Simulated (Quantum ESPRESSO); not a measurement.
# The (100) face of rock-salt TaN (12-atom slab): surface electronic structure, part 4 of 5

Wanted: the bands by layer, the work function or ionisation potential, and valence spectra of the (100) face of rock-salt TaN (12-atom slab). Spin–orbit coupling is left out of the bands unless a step names it.

Quantum ESPRESSO 7.5; DFT, PBEsol, plane waves, ultrasoft GBRV pseudopotentials, scalar-relativistic.

So far, work function, upper face (eV): step 4 (planar potential and vacuum level) 3.19.

## 5. Projected DOS and spectra (continued)

Share of each shell in the spectrum's area (%), by photon energy:

| shell | 21.2 eV | 150 eV | 1253.6 eV | 1486.7 eV | 8047.8 eV |
| --- | --- | --- | --- | --- | --- |
| N 2s | 0.0 | 38.4 | 15.0 | 13.3 | 7.4 |
| N 2p | 41.2 | 52.7 | 2.6 | 2.0 | 0.2 |
| Ta 6s | 0.0 | 0.5 | 1.3 | 1.4 | 5.4 |
| Ta 6p | 0.3 | 0.3 | 1.2 | 1.3 | 4.0 |
| Ta 5d | 58.4 | 8.2 | 79.9 | 82.0 | 83.1 |

At the Fermi level the DOS is 4.57 states/eV a cell, and on the broadened curves Ta 5d holds 76 % of the total there.

## 6. Bands by layer

The bands are solved at chosen points on the fixed potential, and their plane-wave coefficients give each state's share by layer.

File bands.in:

```
&control
  calculation = 'bands'
  prefix = 'pes'
  outdir = './tmp'
  pseudo_dir = './pp'
  verbosity = 'high'
/
&system
  ibrav = 0
  nat = 12
  ntyp = 3
  ecutwfc = 40.0
  ecutrho = 200.0
  occupations = 'smearing'
  nbnd = 66
  smearing = 'fd'
  degauss = 0.00147
  nspin = 2
  starting_magnetization(2) = -0.046
  starting_magnetization(3) = 0.046
/
&electrons
  conv_thr = 7.2e-08
  mixing_beta = 0.3
  electron_maxstep = 120
  mixing_mode = 'local-TF'
  diago_full_acc = .true.
/
ATOMIC_SPECIES
N 14.0070 n_pbesol_v1.2.uspp.F.UPF
Ta 180.9479 ta_pbesol_v1.uspp.F.UPF
Ta1 180.9479 ta_pbesol_v1.uspp.F.UPF
CELL_PARAMETERS angstrom
 3.081571400 0.000000000 0.000000000
 -3.081571400 3.081571400 0.000000000
 0.000000000 0.000000000 23.895000740
ATOMIC_POSITIONS crystal
N 1.000000000 1.000000000 0.738442950
Ta 1.000000000 0.500000000 0.723554070
N 1.000000000 0.500000000 0.636682740
Ta 1.000000000 1.000000000 0.640500460
N 1.000000000 1.000000000 0.545595310
Ta 1.000000000 0.500000000 0.545595310
N 1.000000000 0.500000000 0.454404690
Ta 1.000000000 1.000000000 0.454404690
N 1.000000000 1.000000000 0.363317240
Ta 1.000000000 0.500000000 0.359499550
Ta1 1.000000000 1.000000000 0.276445920
N 1.000000000 0.500000000 0.261557060
K_POINTS crystal
30
 0.50000000 0.00000000 0.00000000 1
 0.45000000 0.00000000 0.00000000 1
 0.40000000 0.00000000 0.00000000 1
 0.35000000 0.00000000 0.00000000 1
 0.30000000 0.00000000 0.00000000 1
 0.25000000 0.00000000 0.00000000 1
 ! [... 22 more points ...]
 0.07142857 0.07142857 0.00000000 1
 0.03571429 0.03571429 0.00000000 1
```

Launch:

```sh
$ OMP_NUM_THREADS=1 mpirun -n 4 pw.x -nk 4 -in bands.in > bands.out
```

The program printed:

```text
[banner, memory and clock lines left out]
Program PWSCF v.7.5 starts

          URL

     Atomic positions and unit cell read from directory:
     ./tmp/pes.save/

     Message from routine setup:
     using ibrav=0 with symmetry is DISCOURAGED, use correct ibrav instead

     G-vector sticks info

     bravais-lattice index     =            0
     lattice parameter (alat)  =       5.8233  a.u.
     unit-cell volume          =    1531.2571 (a.u.)^3
     number of atoms/cell      =           12
     number of atomic types    =            3
     number of electrons       =       108.00
     number of Kohn-Sham states=           66
     kinetic-energy cutoff     =      40.0000  Ry
     charge density cutoff     =     200.0000  Ry
     Exchange-correlation= SLA  PW   PSX  PSC
                           (   1   4  10   8   0   0   0)

     celldm(1)=   5.823326  celldm(2)=   0.000000  celldm(3)=   0.000000
     celldm(4)=   0.000000  celldm(5)=   0.000000  celldm(6)=   0.000000

     crystal axes: (cart. coord. in units of alat)
               a(1) = (   1.000000   0.000000   0.000000 )
               a(2) = (  -1.000000   1.000000   0.000000 )
               a(3) = (   0.000000   0.000000   7.754161 )

     reciprocal axes: (cart. coord. in units 2 pi/alat)
               b(1) = (  1.000000  1.000000 -0.000000 )
               b(2) = (  0.000000  1.000000  0.000000 )
               b(3) = (  0.000000 -0.000000  0.128963 )

     PseudoPot. # 1 for N  read from file:
     ./pp/n_pbesol_v1.2.uspp.F.UPF
     Pseudo is Ultrasoft + core correction, Zval =  5.0
     Generated by new atomic code, or converted to UPF format
     Using radial grid of  729 points,  4 beta functions with:
                l(1) =   0
                l(2) =   0
                l(3) =   1
                l(4) =   1
     Q(r) pseudized with  8 coefficients,  rinner =    0.900   0.900   0.900

     PseudoPot. # 2 for Ta read from file:
     ./pp/ta_pbesol_v1.uspp.F.UPF
     Pseudo is Ultrasoft + core correction, Zval = 13.0
     Generated by new atomic code, or converted to UPF format
     Using radial grid of  921 points,  7 beta functions with:
                l(1) =   0
                l(2) =   0
                l(3) =   1
                l(4) =   1
                l(5) =   2
                l(6) =   2
                l(7) =   3
     Q(r) pseudized with  6 coefficients,  rinner =    1.300   1.300   1.300
                                                       1.300   1.300   1.300
                                                       1.300

     PseudoPot. # 3 for Ta read from file:
     ./pp/ta_pbesol_v1.uspp.F.UPF
     Pseudo is Ultrasoft + core correction, Zval = 13.0
     Generated by new atomic code, or converted to UPF format
     Using radial grid of  921 points,  7 beta functions with:
                l(1) =   0
                l(2) =   0
                l(3) =   1
                l(4) =   1
                l(5) =   2
                l(6) =   2
                l(7) =   3
     Q(r) pseudized with  6 coefficients,  rinner =    1.300   1.300   1.300
                                                       1.300   1.300   1.300
                                                       1.300

     atomic species   valence    mass     pseudopotential
     N                 5.00    14.00700     N ( 1.00)
     Ta               13.00   180.94790     Ta( 1.00)
     Ta1              13.00   180.94790     Ta( 1.00)

     Starting magnetic structure
     atomic species   magnetization
     N               0.000
     Ta             -0.046
     Ta1             0.046

      8 Sym. Ops. (no inversion) found

                                    s                        frac. trans.

      isym =  1     identity

 cryst.   s( 1) = (     1          0          0      )
                  (     0          1          0      )
                  (     0          0          1      )

 cart.    s( 1) = (  1.0000000  0.0000000  0.0000000 )
                  (  0.0000000  1.0000000  0.0000000 )
                  (  0.0000000  0.0000000  1.0000000 )

      isym =  2     180 deg rotation - cart. axis [0,0,1]

 cryst.   s( 2) = (    -1          0          0      )
                  (     0         -1          0      )
                  (     0          0          1      )

 cart.    s( 2) = ( -1.0000000  0.0000000  0.0000000 )
                  (  0.0000000 -1.0000000  0.0000000 )
                  (  0.0000000  0.0000000  1.0000000 )

      isym =  3      90 deg rotation - cart. axis [0,0,-1]

 cryst.   s( 3) = (    -1         -1          0      )
                  (     2          1          0      )
                  (     0          0          1      )

 cart.    s( 3) = (  0.0000000  1.0000000  0.0000000 )
                  ( -1.0000000  0.0000000  0.0000000 )
                  (  0.0000000  0.0000000  1.0000000 )

      isym =  4      90 deg rotation - cart. axis [0,0,1]

 cryst.   s( 4) = (     1          1          0      )
                  (    -2         -1          0      )
                  (     0          0          1      )

 cart.    s( 4) = (  0.0000000 -1.0000000  0.0000000 )
                  (  1.0000000  0.0000000  0.0000000 )
                  (  0.0000000  0.0000000  1.0000000 )

      isym =  5     inv. 180 deg rotation - cart. axis [0,1,0]

 cryst.   s( 5) = (     1          0          0      )
[...]
cart.    s( 5) = (  1.0000000  0.0000000  0.0000000 )
[...]
isym =  6     inv. 180 deg rotation - cart. axis [1,0,0]

 cryst.   s( 6) = (    -1          0          0      )
[...]
cart.    s( 6) = ( -1.0000000  0.0000000  0.0000000 )
[...]
isym =  7     inv. 180 deg rotation - cart. axis [1,1,0]

 cryst.   s( 7) = (    -1         -1          0      )
                  (     0          1          0      )
                  (     0          0          1      )

 cart.    s( 7) = (  0.0000000 -1.0000000  0.0000000 )
                  ( -1.0000000  0.0000000  0.0000000 )
                  (  0.0000000  0.0000000  1.0000000 )

      isym =  8     inv. 180 deg rotation - cart. axis [1,-1,0]

 cryst.   s( 8) = (     1          1          0      )
                  (     0         -1          0      )
                  (     0          0          1      )

 cart.    s( 8) = (  0.0000000  1.0000000  0.0000000 )
                  (  1.0000000  0.0000000  0.0000000 )
                  (  0.0000000  0.0000000  1.0000000 )

   Cartesian axes

     site n.     atom                  positions (alat units)
         1        N      tau(   1) = (   0.0000000   1.0000000   5.7260055  )
         2        Ta     tau(   2) = (   0.5000000   0.5000000   5.6105547  )
[...]
k(   13) = (   0.0000000   0.1666667   0.0000000), wk =   0.0333333
        k(   14) = (   0.0000000   0.2500000   0.0000000), wk =   0.0333333
        k(   15) = (   0.0000000   0.3333333   0.0000000), wk =   0.0333333
        k(   16) = (   0.0000000   0.4166667   0.0000000), wk =   0.0333333
[...]
cryst. coord.
[...]
k(   23) = (   0.2857143   0.2857143   0.0000000), wk =   0.0333333
        k(   24) = (   0.2500000   0.2500000   0.0000000), wk =   0.0333333
        k(   25) = (   0.2142857   0.2142857   0.0000000), wk =   0.0333333
        k(   26) = (   0.1785714   0.1785714   0.0000000), wk =   0.0333333
        k(   27) = (   0.1428571   0.1428571   0.0000000), wk =   0.0333333
        k(   28) = (   0.1071429   0.1071429   0.0000000), wk =   0.0333333
        k(   29) = (   0.0714286   0.0714286   0.0000000), wk =   0.0333333
        k(   30) = (   0.0357143   0.0357143   0.0000000), wk =   0.0333333

     Dense  grid:    73179 G-vectors     FFT dimensions: (  27,  40, 216)

     Smooth grid:    52433 G-vectors     FFT dimensions: (  24,  36, 192)

     Dynamical RAM for                 wfc:       6.59 MB

     Dynamical RAM for     wfc (w. buffer):       6.59 MB

     Dynamical RAM for           str. fact:       3.35 MB

     Dynamical RAM for           local pot:       0.00 MB

     Dynamical RAM for          nlocal pot:      19.76 MB

     Dynamical RAM for                qrad:       6.36 MB

     Dynamical RAM for          rho,v,vnew:      17.38 MB

     Dynamical RAM for           G-vectors:       4.59 MB

     Dynamical RAM for          h,s,v(r/c):       0.80 MB

     Dynamical RAM for          <psi|beta>:       0.20 MB

     Dynamical RAM for                 psi:      13.18 MB

     Dynamical RAM for                hpsi:      13.18 MB

     Dynamical RAM for                spsi:      13.18 MB

     Dynamical RAM for      wfcinit/wfcrot:      13.28 MB

     Dynamical RAM for           addusdens:     101.89 MB

     Generating pointlists ...
     new r_m :   0.2779 (alat units)  1.6181 (a.u.) for type    1
     new r_m :   0.2779 (alat units)  1.6181 (a.u.) for type    2
     new r_m :   0.2779 (alat units)  1.6181 (a.u.) for type    3

     The potential is recalculated from file :
     ./tmp/pes.save/charge-density

     negative rho (up, down):  2.912E-01 2.912E-01
     Starting wfcs are  102 randomized atomic wfcs

     Band Structure Calculation
     Davidson diagonalization with overlap

     Computing kpt #:     1  of    15 on this pool

     Computing kpt #:     2  of    15 on this pool
     c_bands:  2 eigenvalues not converged

     Computing kpt #:     3  of    15 on this pool

     Computing kpt #:     4  of    15 on this pool

     Computing kpt #:     5  of    15 on this pool

     Computing kpt #:     6  of    15 on this pool

     Computing kpt #:     7  of    15 on this pool

     Computing kpt #:     8  of    15 on this pool

     Computing kpt #:     9  of    15 on this pool
     c_bands:  1 eigenvalues not converged

     Computing kpt #:    10  of    15 on this pool

     Computing kpt #:    11  of    15 on this pool

     Computing kpt #:    12  of    15 on this pool

     Computing kpt #:    13  of    15 on this pool

     Computing kpt #:    14  of    15 on this pool
     c_bands:  1 eigenvalues not converged

     Computing kpt #:    15  of    15 on this pool

     ethr =  6.67E-11,  avg # of iterations = 67.3

     End of band structure calculation

 ------ SPIN UP ------------

          k = 0.5000 0.5000 0.0000 (  6600 PWs)   bands (ev):

   -58.7739 -58.7738 -58.5916 -58.5916 -58.4864 -58.4861 -25.7694 -25.7694
   -25.6147 -25.6147 -25.5404 -25.5404 -25.4556 -25.4556 -25.4050 -25.4050
   -25.2342 -25.2342 -25.1595 -25.1595 -25.1533 -25.1533 -25.0114 -25.0111
    -6.9760  -6.9760  -6.5713  -6.5712  -5.3129  -5.3128   3.5027   3.5027
     3.7198   3.7198   3.8518   3.8518   3.9470   3.9470   4.8909   4.8910
     4.8998   4.8998   5.4015   5.4015   5.5765   5.5765   5.6914   5.6914
     6.6782   6.6783   7.2408   7.2408   9.2560   9.2560  11.8265  11.8265
    12.6610  12.6610  13.7782  13.7783  13.8101  13.8101  14.3638  14.3638
    14.3778  14.3778

          k = 0.4500 0.4500 0.0000 (  6614 PWs)   bands (ev):

   -58.7754 -58.7744 -58.5926 -58.5926 -58.4875 -58.4871 -25.7600 -25.7586
   -25.6190 -25.6037 -25.5516 -25.5298 -25.4686 -25.4465 -25.4010 -25.3831
   -25.2505 -25.2504 -25.1517 -25.1458 -25.1450 -25.1408 -24.9967 -24.9962
    -6.9347  -6.9198  -6.5217  -6.5193  -5.2671  -5.2665   3.1170   3.2505
     3.5900   3.7135   3.7940   3.8392   3.9278   3.9470   4.6259   4.6962
     4.8955   4.9815   5.3150   5.3583   5.4035   5.5669   5.6844   5.7241
     6.5854   6.9187   7.2586   7.4082   9.2773   9.2863  11.7808  11.8394
    12.6033  12.7849  13.6143  13.7886  13.8532  13.9770  14.1950  14.2717
    14.3151  14.3448

          k = 0.4000 0.4000 0.0000 (  6590 PWs)   bands (ev):

[...]
13.9755  14.0716

          k = 0.3500 0.3500 0.0000 (  6570 PWs)   bands (ev):

[...]
13.6765  13.7497

          k = 0.3000 0.3000 0.0000 (  6580 PWs)   bands (ev):

[...]
13.3634  13.3636

          k = 0.2500 0.2500 0.0000 (  6540 PWs)   bands (ev):

[...]
12.8071  12.8148

          k = 0.2000 0.2000 0.0000 (  6546 PWs)   bands (ev):

[...]
12.3708  12.6699

          k = 0.1500 0.1500 0.0000 (  6510 PWs)   bands (ev):

[...]
12.4878  12.7405

          k = 0.1000 0.1000 0.0000 (  6481 PWs)   bands (ev):

[...]
12.1734  13.0266

          k = 0.0500 0.0500 0.0000 (  6499 PWs)   bands (ev):

[...]
11.7480  12.3210

          k = 0.0000 0.0000 0.0000 (  6519 PWs)   bands (ev):

[...]
11.5015  11.9716

          k = 0.0000 0.0833 0.0000 (  6511 PWs)   bands (ev):

[...]
11.9584  12.3581

          k = 0.0000 0.1667 0.0000 (  6506 PWs)   bands (ev):

[...]
13.0016  13.0766

          k = 0.0000 0.2500 0.0000 (  6540 PWs)   bands (ev):

[...]
13.4214  13.5023

          k = 0.0000 0.3333 0.0000 (  6526 PWs)   bands (ev):

[...]
12.8965  13.0879

          k = 0.0000 0.4167 0.0000 (  6546 PWs)   bands (ev):

[...]
12.8374  12.9023

[...]
------ SPIN DOWN ----------

[...]
k = 0.2857 0.5714 0.0000 (  6547 PWs)   bands (ev):

[...]
13.7833  13.9206

          k = 0.2500 0.5000 0.0000 (  6534 PWs)   bands (ev):

[...]
13.8046  13.8046

          k = 0.2143 0.4286 0.0000 (  6549 PWs)   bands (ev):

[...]
13.5006  13.5594

          k = 0.1786 0.3571 0.0000 (  6557 PWs)   bands (ev):

[...]
12.9748  13.0601

          k = 0.1429 0.2857 0.0000 (  6535 PWs)   bands (ev):

[...]
12.8361  12.8538

          k = 0.1071 0.2143 0.0000 (  6525 PWs)   bands (ev):

[...]
12.7677  12.8640

          k = 0.0714 0.1429 0.0000 (  6509 PWs)   bands (ev):

[...]
12.3894  13.0592

          k = 0.0357 0.0714 0.0000 (  6500 PWs)   bands (ev):

   -58.8367 -58.7955 -58.6427 -58.6427 -58.5165 -58.5162 -25.7453 -25.5363
   -25.4751 -25.3592 -25.3144 -25.2908 -25.1829 -25.1670 -25.1179 -25.1043
   -25.0852 -25.0721 -24.8899 -24.8856 -24.8491 -24.8409 -24.8354 -24.8319
    -8.0051  -7.5224  -6.9961  -6.8565  -5.8887  -5.8731   2.4252   2.9931
     3.3417   4.5408   4.7743   4.8656   5.1234   5.2511   5.3576   5.4065
     5.5052   5.7098   5.7800   5.9441   6.0562   6.2302   6.6332   6.8661
     6.8776   7.1298   7.3650   7.8730   8.5835   8.7838   8.8395   9.0597
     9.7305   9.8584  10.5766  11.1267  11.3084  11.3419  11.6010  11.7835
    11.8250  12.3905

     XML data file, pseudopotentials, collected wavefunctions

                                        0.00s GPU  (    1184 calls)

[... further rows ...]
```

It took 2.6 min on 4 MPI ranks of Arm Neoverse V2, shared host.

A(k,E), total, spin up over k along the path and E. Zero: Fermi level.

Ten even steps from '_' (0.1 eV⁻¹) to '@' (9.2 eV⁻¹), each cell a mean:
```
::::--====--..____::::++%%@@@@**++++====**====..____----**@@
....--++++++--::..::..==%%%%##****==----++====--..::..::**%%
::::::++++======----..++**====----::::..--**::----==::--**++
______::++----++++----==****--....______::++::--++==--==++**
______..++==--::--::--::::::::....______..--==::--::----::::
________----::::::..----::::::::__..____..::==::::::..==--::
______::::----::::----==..__::::..__..::::------::::------__
..::..::..::--::::--==--____....::::........::--::::====..__
......____::----------________....::......__::--------::____
____..____::----------________..__..::::....--------::::____
____..__....::::::....__________..__........::::::::..______
........__..::::::::..__________......::......::::::::______
--::..______..==**--________________..________::++++::______
--::____..____==--::________________..________::====..______
::::::..____::==++--..____________....________--++==::______
======--::--++##@@++::__________::--::::....--++%%%%--..____
##**====++++++####**++::......::--==::::::--==**####++==....
****==----==**++==**====----::::------------==++====**------
--====----==**::::==++::--------====++====--++++::::++==----
********++++==..__::**--::::::==++******++++++--____==++--::
**++++++====::....::==##======********++**++==::....--****==
::--::::--::::::::..::==######==--::::====----::::::..--++##
```
Columns: k along the path (Å⁻¹) from 0 to 5.76 (not evenly spaced); rows upwards: E (eV) from -7.7 to 2.26.

A(k,E), total, spin dn over k along the path and E. Zero: Fermi level.

Ten even steps from '0' (0.1 eV⁻¹) to '9' (9.2 eV⁻¹), each cell a mean:
```
223443100225899655446441003369
113555321214887664335443121268
222554443315644332213623342365
000253355334663110002523543456
000154323232222110001342323322
000033222133222201001242221432
000223322334102210122333223330
121212322343001122111123224410
111002333330000112111023333200
001002333330000101221133332200
001011222110000010111122221000
111101222210000011121112222000
321000146300000000100002552000
320010043200000000100002441000
222100245310000001100003542000
444323579520000023221135883100
764455577652111234222346775411
664334654644332233333345446333
344334622452333344544355225433
666655410263222456665553004532
655544211247444666656542113664
232232222124777432244332221357
```
Columns: k along the path (Å⁻¹) from 0 to 5.76 (not evenly spaced); rows upwards: E (eV) from -7.7 to 2.26.

A(k,E), top over k along the path and E. Zero: Fermi level.

Ten even steps from '_' (0.09 eV⁻¹) to '@' (5.99 eV⁻¹), each cell a mean:
```
------==++::..____::::++@@@@@@**++++====**++==..____::--##@@
....--++++++--::..::::==%%@@##****==----======--..::::::**%%
::::::++++++====----..****++==----::::..--**::======::--**++
______::++==--++++----==++++--....______::++----++==----++++
______..++==--::--::----::::::....______..--++----------::::
________::==--::::..====----::::__..____..::==::::::::==----
______::::------------==::__::::..__..::..::::------==----..
......::..::==::::====--____....::::........::==::::++==::__
......____::------==--________....::......__----------::____
____..____::::==------________..__..::::....----====::::____
__....__....::::--....__________..__..::....::::::::..______
..::....__..::----::..__________......::......----::::______
----..______..++##--________________..________::##**..______
==::____..__..==----______________....________::====..______
::::::::__..--==--==..__________..::..______..========______
**++++==--==****%%++--________..--==----::::==**####==::____
@@%%++********##%%**##--....::====++--::--++****%%%%****::..
****++----++++++==**==**======--==--========++++++++**==++==
::====--==++++--::====--============++++==--++==::--++--====
++==++****==--..__::**--::::--==++++++++==++==::__..--++::::
**++====----::....::--**------++++==++++++++--::....--==++--
..::::::::::::......::==++++++==--::::====----......::--++++
```
Columns: k along the path (Å⁻¹) from 0 to 5.76 (not evenly spaced); rows upwards: E (eV) from -7.7 to 2.26.

(Part 4 of 5 ends here.)

[Logs are printed without paths, hosts, clocks, repeated set-up lines and the standing remarks that a program may print on its own settings, such as how far it seeks lower states.]

[Hosts, paths, dates, database ids (printed as entryN), source tags and the programs' standing remarks are cut or masked in the printed files.]

[Maps of the electrostatic potential energy from the unnamed code leave out the sawtooth potential of an applied field or a dipole correction, so their vacuum need not be flat; work functions include it.]
